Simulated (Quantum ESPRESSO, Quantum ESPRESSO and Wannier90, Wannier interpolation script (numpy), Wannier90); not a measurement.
# Co: cost and accuracy of the Hall conductivities

Cheaper and tighter settings are run for Co. Which results move, and what do they cost?

Program: Quantum ESPRESSO and Wannier90. Level of theory: PBE, plane waves, spinors with spin–orbit coupling; Wannier interpolation. Results are calculated unless marked as measured.

**What experiment says.** Anomalous Hall conductivity: 480 S/cm (counted along the magnetisation); hexagonal cobalt, as quoted in X. Wang, D. Vanderbilt, J. R. Yates and I. Souza, arXiv:0708.0858 (2007), Table II.

### 1. The starting structure

The structure is hexagonal, space group P6_3/mmc (No. 194). The conventional cell has a = 2.507 Å, b = 2.507 Å, c = 4.070 Å, α = 90.00°, β = 90.00°, γ = 120.00°. Co has 12 Co at 2.50 to 2.51 Å nearest.

The cell is taken from the Crystallography Open Database. 

### 2. SCF on spinors, Quantum ESPRESSO

Anomalous and spin Hall currents need spin–orbit coupling here, so the states are spinors from the start. The run fixes the density and the energy scale for the windows of the Wannier step. With the coupling on, the direction of the moments lowers the symmetry and decides which components may be finite.

Starting order: parallel moments, majority spin along (0.00, 0.00, 1.00).

The input, scf.in:

```
&control
  calculation = 'scf', prefix = 'w', outdir = './tmp', pseudo_dir = './pseudo'
/
&system
  ibrav = 0, nat = 2, ntyp = 1
  ecutwfc = 72
  occupations = 'smearing', smearing = 'fd', degauss = 0.003675
  nbnd = 55
  noncolin = .true., lspinorb = .true.
  starting_magnetization(1) = 0.176, angle1(1) = 0.0000, angle2(1) = 0.0000
/
&electrons
  conv_thr = 1e-09, mixing_beta = 0.4, mixing_mode = 'plain', electron_maxstep = 100
/
CELL_PARAMETERS angstrom
 2.50740000 0.00000000 0.00000000
 -1.25370000 2.17147210 0.00000000
 0.00000000 0.00000000 4.06990000
ATOMIC_SPECIES
 Co 1.0 Co.upf
ATOMIC_POSITIONS crystal
 Co 0.33333333 0.66666667 0.25000000
 Co 0.66666667 0.33333333 0.75000000
K_POINTS automatic
 8 8 4 0 0 0
```

Run with:

```bash
> OMP_NUM_THREADS=1 mpirun -n 4 pw.x -nk 4 -in scf.in > scf.out
```

What it wrote:

```text
[excerpt: banner, timings and solver notes left out]
Program PWSCF v.7.5 starts
     bravais-lattice index     =            0
     lattice parameter (alat)  =       4.7383  a.u.
     unit-cell volume          =     149.5403 (a.u.)^3
     number of atoms/cell      =            2
     number of atomic types    =            1
     number of electrons       =        34.00
     number of Kohn-Sham states=           55
[...]
Called by *egterg:
     Called by h_psi:
                                        0.00s GPU  (     334 calls)
     General routines
     Parallel routines
=------------------------------------------------------------------------------=
   JOB DONE.
=------------------------------------------------------------------------------=
=------------------------------------------------------------------------------=
   JOB DONE.
=------------------------------------------------------------------------------=
[key lines of the parts left out:]
total magnetization       =    -0.00     0.00     3.23 Bohr mag/cell
!    total energy              =    -612.01710579 Ry
the Fermi energy is    18.7742 ev
convergence has been achieved in  12 iterations
```

Elapsed: 26 s, on 4 MPI ranks of Arm Neoverse V1, shared host; 1.7 min of CPU time.

Numbers from this step:

```
Fermi energy           : 18.77 eV
magnetization          : 0, 0, 3.23 μB
absolute magnetization : 3.61 μB
```

The run ends ferromagnetic, in the typed pattern.

### 3. States on the Wannier mesh

This interface needs every point of a uniform mesh, without symmetry, and many empty states for the outer window.

The input, nscf.in:

```
&control
  calculation = 'nscf', prefix = 'w', outdir = './tmp', pseudo_dir = './pseudo', verbosity = 'low'
/
&system
  ibrav = 0, nat = 2, ntyp = 1
  ecutwfc = 72
  occupations = 'smearing', smearing = 'fd', degauss = 0.003675
  nbnd = 90
  noncolin = .true., lspinorb = .true.
  starting_magnetization(1) = 0.176, angle1(1) = 0.0000, angle2(1) = 0.0000
  nosym = .true., noinv = .true.
/
&electrons
  conv_thr = 1e-09, mixing_beta = 0.4, mixing_mode = 'plain', electron_maxstep = 100, diago_full_acc = .true.
/
CELL_PARAMETERS angstrom
 2.50740000 0.00000000 0.00000000
 -1.25370000 2.17147210 0.00000000
 0.00000000 0.00000000 4.06990000
ATOMIC_SPECIES
 Co 1.0 Co.upf
ATOMIC_POSITIONS crystal
 Co 0.33333333 0.66666667 0.25000000
 Co 0.66666667 0.33333333 0.75000000
K_POINTS crystal
75
 0.0000000000 0.0000000000 0.0000000000 0.01333333
 0.0000000000 0.0000000000 0.3333333333 0.01333333
 0.0000000000 0.0000000000 0.6666666667 0.01333333
 ... (the rest of the uniform mesh)
```

Run with:

```bash
> OMP_NUM_THREADS=1 mpirun -n 4 pw.x -nk 4 -in nscf.in > nscf.out
```

What it wrote:

```text
[excerpt: banner, timings and solver notes left out]
[banner, memory and clock lines left out]
     bravais-lattice index     =            0
     lattice parameter (alat)  =       4.7383  a.u.
     unit-cell volume          =     149.5403 (a.u.)^3
     number of atoms/cell      =            2
     number of atomic types    =            1
     number of electrons       =        34.00
     number of Kohn-Sham states=           90
     kinetic-energy cutoff     =      72.0000  Ry
     charge density cutoff     =     288.0000  Ry
[...]
47.6873  47.7391  49.0824  49.2407  50.1736  50.3115  50.4855  50.5224
    55.3367  55.6437  56.5384  56.8336  59.6985  59.7073  60.4003  60.4209
    62.5443  62.6010  65.6435  65.8390  66.6827  66.7556  67.7439  68.0481
    69.2532  69.3679  70.6707  70.9178  71.7823  72.1344  72.1953  72.3667
    73.4103  73.6552
     the Fermi energy is    18.6558 ev
     (compare with:    18.7742 eV, computed in scf)
     XML data file, pseudopotentials, collected wavefunctions
                                        0.00s GPU  (     609 calls)
                                        0.00s GPU  (     609 calls)
```

Elapsed: 72 s, on 4 MPI ranks.

### 4. Overlaps, projections and spin matrices

Overlaps between neighbouring points give spreads and the position operator; the spin matrices serve the spin current.

The input, pw2wan.in:

```
&inputpp
  outdir = './tmp', prefix = 'w', seedname = 'w'
  write_mmn = .true., write_amn = .true., write_spn = .true., spn_formatted = .true.
/
```

Run with:

```bash
> OMP_NUM_THREADS=1 mpirun -n 4 pw2wannier90.x -in pw2wan.in > pw2wannier90.out
```

What it wrote:

```text
[excerpt: banner, timings and solver notes left out]
[banner, memory and clock lines left out]
     Reading nscf_save data
     ./tmp/w.save/
     IMPORTANT: XC functional enforced from input :
     Exchange-correlation= PBE
                           (   1   4   3   4   0   0   0)
     Any further DFT definition will be discarded
     Please, verify this is what you really want
     Reading collected, re-writing distributed wavefunctions
      Spin CASE ( non-collinear )
  Wannier mode is: standalone
  -----------------
  *** Reading nnkp
  -----------------
[...]
-0.000005    0.577353    0.405789  1  1  1    1.000000
[... cut ...]
  *** Compute  A projections
  Number of local k points =       75
  AMN calculated
  ---------------
  *** Compute  M
  ---------------
  Number of local k points =       75
  MMN calculated
  ------------------
  *** Compute  Spin
  ------------------
  Number of local k points =       75
  SPIN calculated
  *** Orbital terms are not computed
  *** SHC terms are not computed
  ----------------
  *** Write bands
  ----------------
  *** Plot info is not printed
  *** Parity info is not printed
  ------------
  *** Stop pp
  ------------
     Internal routines:
     Internal routines:
```

It took 22 s on 4 MPI ranks.

### 5. Wannier90

The subspace is chosen for smoothness across the zone with the frozen states kept; with no localisation steps the functions are the projections of the trial orbitals on that subspace.

The input, w.win:

```
num_wann = 36
num_bands = 74
exclude_bands = 1-16
dis_win_max = 68.16
dis_froz_max = 20.77
dis_num_iter = 100
dis_conv_tol = 1e-7
dis_mix_ratio = 0.8
num_iter = 0
conv_tol = 1e-6
conv_window = 4
num_print_cycles = 50
guiding_centres = true
spinors = true
spn_formatted = true
write_u_matrices = true
begin projections
f=0.333333,0.666667,0.250000:s;p;d
f=0.666667,0.333333,0.750000:s;p;d
end projections
begin unit_cell_cart
ang
 2.50740000 0.00000000 0.00000000
 -1.25370000 2.17147210 0.00000000
 0.00000000 0.00000000 4.06990000
end unit_cell_cart
begin atoms_frac
Co 0.33333333 0.66666667 0.25000000
Co 0.66666667 0.33333333 0.75000000
end atoms_frac
mp_grid = 5 5 3
begin kpoints
 0.0000000000 0.0000000000 0.0000000000
 0.0000000000 0.0000000000 0.3333333333
 0.0000000000 0.0000000000 0.6666666667
 ... (the rest of the uniform mesh)
end kpoints
```

Run with:

```bash
> OMP_NUM_THREADS=1 mpirun -n 4 wannier90.x w > wannier90.out
```

What it wrote:

```text
[excerpt: banners, tables of k-points and intermediate centres left out]
                                    SYSTEM
                                    ------
                              Lattice Vectors (Ang)
                    a_1     2.507400   0.000000   0.000000
                    a_2    -1.253700   2.171472   0.000000
                    a_3     0.000000   0.000000   4.069900
                   Unit Cell Volume:      22.15958  (Ang^3)
                        Reciprocal-Space Vectors (Ang^-1)
                    b_1     2.505857   1.446757  -0.000000
[...]
 All done: wannier90 exiting
```

This step gave:

| Item | Value |
| --- | --- |
| gauge-invariant spread | 18.70 Å² |
| diagonal spread | 0.005532 Å² |
| off-diagonal spread | 15.74 Å² |
| total spread | 34.44 Å² |

### 6. Interpolation on dense meshes

The Berry curvature peaks sharply where spin–orbit coupling splits states near the Fermi energy, so the sum is repeated on finer meshes, and a temperature smooths the occupation step.

A script takes Wannier90's subspace and gauge as they are, with no iterations of its own, and reads the exact spin matrices. Pairs of states closer than 0.02 eV are damped in the spin and orbital sums (the key broadening serves the optics alone). Meshes are rounded to multiples of the Wannier mesh, and the results are averaged over the point group, which imposes its zeros and equalities. Vectors are given as (σ_yz, σ_zx, σ_xy). The axis is that of the majority spin, which the programs print as a positive magnetization (up less down electrons); the magnetic moment of electrons points against their spin, so papers that count along it give the other sign.

The input, berry.in:

```
seed = w
model = wannier90
reduce_mesh = true
fermi_energy = 18.77420
temperature = 100
threads = 4
electrons = 18
moments = -0.000 0.000 1.702  0.000 -0.000 1.702
meshes = 35 35 21  75 75 45  110 110 66
outer_window = 9.58 68.16
frozen_window = 9.58 20.77
broadening = 0.2
plane = -0.5 -0.0 -0.5  1 0 0  0 0 1
plane_points = 61
node_window = 0.2
node_mesh = 14
```

Run with:

```bash
> python berry.py berry.in
```

What it wrote:

```text
Wannier interpolation of Berry-phase quantities

 bands 74, functions 36, k-points 75 (5 5 3), neighbours 8
 states in the outer window: 62 to 73; frozen: 20 to 24
 subspace: Omega_I = 18.7007 A^2 [...]; least singular value of the projections 2.58e-01; [...]; share on the trial orbitals 0.9806
 total spread 34.4429 A^2
   n      centre (A)                     spread (A^2)
   1    0.0000    1.4476    1.0175     1.5349
   2    0.0000    1.4476    1.0175     1.5620
   3    0.0000    1.4477    1.0175     1.5218
   4    0.0000    1.4477    1.0175     1.5508
   5    0.0000    1.4567    1.0175     1.4877
   6    0.0000    1.4555    1.0175     1.5202
[...]
sums are averaged over 24 operations of the point group (12 with time reversal)
 Fermi level of the model for 18 electrons at 100 K: 18.7473 eV (-27 meV from the typed one)
 model ready after 10 s

 anomalous Hall conductivity at the Fermi level (S/cm)
   mesh            T = 0: yz          zx          xy    |  T: yz          zx          xy       seconds   points summed
   35   35   21          0.0         0.0      -417.6  |         0.0         0.0      -410.1      23.5     25725
   75   75   45          0.0         0.0      -536.2  |         0.0         0.0      -428.7      15.2     16200
  110  110   66          0.0         0.0      -512.7  |         0.0         0.0      -503.6      42.9     46800
 mesh 35 35 21: spin Hall z:xy x:yz y:zx     -96.8     695.7     -95.7; orbital    1698.5    1893.4    1896.7; Nernst   0.000   0.000  -0.163
 mesh 75 75 45: spin Hall z:xy x:yz y:zx    -128.2     931.3      -1.8; orbital    1632.4    1909.6    1999.0; Nernst   0.000   0.000  -0.589
 mesh 110 110 66: spin Hall z:xy x:yz y:zx    -104.1     940.4    -121.5; orbital    1694.7    1932.7    1902.7; Nernst   0.000   0.000   0.681
 largest part removed by the averaging on the shifted mesh 35 35 21 (noise of model and mesh): ahc 43, shc 94, ohc 192

 at the Fermi level, T = 100 K: states below 18.000, density of states 1.736 /eV a cell
 anomalous Nernst conductivity yz zx xy (A/(m K)):     0.000     0.000     0.681
 plasma energies xx yy zz (eV):    6.351    6.351    6.515
 spin moment of the model (muB):    0.000    0.000    3.255
 orbital moment about the atoms (muB):   0.0000   0.0000   0.1827
 spin Hall conductivity ((hbar/e) S/cm); rows current, columns field
   x         0.0        0.0        0.0
             0.0        0.0      940.4
             0.0      121.5        0.0
   y         0.0        0.0     -940.4
             0.0        0.0        0.0
          -121.5        0.0        0.0
   z         0.0     -104.1        0.0
           104.1        0.0        0.0
             0.0        0.0        0.0
 orbital (atom-centred) Hall conductivity ((hbar/e) S/cm); rows current, columns field
   x         0.0        0.0        0.0
             0.0        0.0     1932.7
             0.0    -1902.7        0.0
   y         0.0        0.0    -1932.7
             0.0        0.0        0.0
          1902.7        0.0        0.0
   z         0.0     1694.7        0.0
         -1694.7        0.0        0.0
             0.0        0.0        0.0
[...]
curvature map on 61 x 61 points: largest |Omega| x y z (A^2)      124.2       71.7      139.8

 touching points of neighbouring bands within 0.2 eV: 40 found (15 s; the search isn't exhaustive)
    k (fractional)              lower band  E-EF (eV)  Chern number
  -0.0575  -0.0576   0.2155       20       0.082 line or unresolved
   0.0528  -0.4106  -0.4415       18       0.145       +1
  -0.4107   0.0527  -0.4414       18       0.146 line or unresolved
   0.0190  -0.0181   0.0000       21      -0.091 line or unresolved
   0.0000  -0.3223  -0.4864       18      -0.135 line or unresolved
  -0.3224   0.0000  -0.4864       18      -0.135 line or unresolved
  -0.3224   0.3224   0.4864       18      -0.135 line or unresolved
   0.3223  -0.3223   0.4864       18      -0.135 line or unresolved
  -0.3223   0.0000   0.4864       18      -0.135 line or unresolved
   0.0000  -0.3224   0.4864       18      -0.135 line or unresolved
  -0.3579  -0.0528   0.4415       18       0.145 line or unresolved
  -0.0527  -0.3579   0.4414       18       0.146       -1
   0.4106  -0.0528  -0.4415       18       0.145 line or unresolved
  -0.0527   0.4107  -0.4414       18       0.146       +1
  -0.0576  -0.0575  -0.2155       20       0.082 line or unresolved
   0.4383   0.0000  -0.4938       16      -0.006 line or unresolved
   0.0000   0.4383  -0.4938       16      -0.006       +1
  -0.4705  -0.0590  -0.4246       16       0.012 line or unresolved
  -0.0590  -0.4705  -0.4246       16       0.012       +1
  -0.0012  -0.0123  -0.0268       20      -0.158 line or unresolved
  -0.0112  -0.0067  -0.0379       20      -0.154 line or unresolved
  -0.0338   0.4621  -0.5000       17       0.151 line or unresolved
   0.4608  -0.0323   0.5000       17       0.145 line or unresolved
  -0.0051   0.0111  -0.0010       20      -0.163 line or unresolved
   0.4717  -0.4281  -0.5000       17       0.187 line or unresolved
  -0.4281   0.4717   0.5000       17       0.187 line or unresolved
   0.4771   0.4771   0.4406       16       0.039 line or unresolved
  -0.4807   0.0000  -0.5000       15      -0.025 line or unresolved
   0.0000  -0.4807   0.5000       15      -0.025 line or unresolved
  -0.0007  -0.4308  -0.4992       16      -0.028       -1
  -0.4308  -0.0007  -0.4992       16      -0.028 line or unresolved
  -0.4106   0.3579  -0.4415       18       0.145 line or unresolved
   0.3579  -0.4107  -0.4414       18       0.146 line or unresolved
  -0.4383   0.4383  -0.4938       16      -0.006 line or unresolved
   0.4383  -0.4383  -0.4938       16      -0.006 line or unresolved
  -0.4705  -0.4705   0.4246       16       0.012 line or unresolved
  -0.4705  -0.4705  -0.4246       16       0.012 line or unresolved
   0.0590   0.4705   0.4246       16       0.012       -1
   0.4705   0.0590   0.4246       16       0.012 line or unresolved
  -0.0457  -0.4771   0.4406       16       0.039       +1

 done after 113 s
```

Run time: 1.9 min. Hardware: 4 threads; peak memory 0.45 GiB; 6.3 min of CPU time.

The model could not be held against a path, so its sums are not taken as properties.

This step gave:

```yaml
least_singular_value_of_the_projections: 0.2579
```

### 7. Self-consistent run, Quantum ESPRESSO

The chain is run anew with the cutoff, the self-consistent mesh, the Wannier mesh and the top of the frozen window raised together, so their effects aren't told apart.

Starting order: parallel moments, majority spin along (0.00, 0.00, 1.00).

Changes to scf.in since step 2:

```diff
@@ -5,3 +5,3 @@
   ibrav = 0, nat = 2, ntyp = 1
-  ecutwfc = 72
+  ecutwfc = 82
   occupations = 'smearing', smearing = 'fd', degauss = 0.003675
@@ -24,2 +24,2 @@
 K_POINTS automatic
- 8 8 4 0 0 0
+ 10 10 5 0 0 0
```

Run with:

```bash
> OMP_NUM_THREADS=1 mpirun -n 4 pw.x -nk 4 -in scf.in > scf.out
```

What it wrote:

```text
[excerpt: banner, timings and solver notes left out]
[banner, memory and clock lines left out]
     bravais-lattice index     =            0
     lattice parameter (alat)  =       4.7383  a.u.
     unit-cell volume          =     149.5403 (a.u.)^3
     number of atoms/cell      =            2
     number of atomic types    =            1
     number of electrons       =        34.00
[...]
xc contribution           =    -112.10202620 Ry
     ewald contribution        =    -396.25135990 Ry
     total magnetization       =    -0.00    -0.00     3.38 Bohr mag/cell
     absolute magnetization    =     3.73 Bohr mag/cell
     convergence has been achieved in  10 iterations
     XML data file, charge density, pseudopotentials, collected wavefunctions
                                        0.00s GPU  (     441 calls)
                                        0.00s GPU  (     441 calls)
[key lines of the parts left out:]
!    total energy              =    -612.06221400 Ry
the Fermi energy is    18.7296 ev
```

It took 47 s on 4 MPI ranks.

This step gave:

* Fermi energy: 18.73 eV
* magnetization: 0, 0, 3.38 μB
* absolute magnetization: 3.73 μB

The run ends ferromagnetic, in the typed pattern.

Against the run before, the free energy moves by -307 meV an atom.

### 8. Wannier90

Wannier90 is run for this member, with no localisation steps.

Changes to w.win since step 5:

```diff
@@ -3,4 +3,4 @@
 exclude_bands = 1-16
-dis_win_max = 68.16
-dis_froz_max = 20.77
+dis_win_max = 65.72
+dis_froz_max = 21.73
 dis_num_iter = 100
@@ -30,7 +30,7 @@
 end atoms_frac
-mp_grid = 5 5 3
+mp_grid = 6 6 4
 begin kpoints
  0.0000000000 0.0000000000 0.0000000000
- 0.0000000000 0.0000000000 0.3333333333
- 0.0000000000 0.0000000000 0.6666666667
+ 0.0000000000 0.0000000000 0.2500000000
+ 0.0000000000 0.0000000000 0.5000000000
  ... (the rest of the uniform mesh)
```

Run with:

```bash
> OMP_NUM_THREADS=1 mpirun -n 4 wannier90.x w > wannier90.out
```

What it wrote:

```text
[excerpt: banners, tables of k-points and intermediate centres left out]
                                    SYSTEM
                                    ------
                              Lattice Vectors (Ang)
                    a_1     2.507400   0.000000   0.000000
                    a_2    -1.253700   2.171472   0.000000
                    a_3     0.000000   0.000000   4.069900
                   Unit Cell Volume:      22.15958  (Ang^3)
                        Reciprocal-Space Vectors (Ang^-1)
                    b_1     2.505857   1.446757  -0.000000
[...]
 All done: wannier90 exiting
```

This step gave:

- gauge-invariant spread: 20.08 Å²
- diagonal spread: 0.01480 Å²
- off-diagonal spread: 17.42 Å²
- total spread: 37.51 Å²

Interpolated by postw90 (geninterp) along a path through the zone, the model misses the run's bands near the Fermi energy by 6.3 meV r.m.s. (70 meV at most).

(Continued in part 2 of 2.)

[Logs and program files are shortened in this print: banners, set-up blocks, solver, clock and traceback lines can be left out without a mark of their own.]

[Logs are printed without paths, hosts, clocks, repeated set-up lines and the standing remarks that a program may print on its own settings, such as how far it seeks lower states.]

[Hosts, paths, dates, database ids (printed as entryN), source tags and the programs' standing remarks are cut or masked in the printed files.]

[Where a cell is said to come from a database of computed structures, the database is the Materials Project.]

[Lattice constants of own cells that a recipe calls measured were typed without a cited source.]
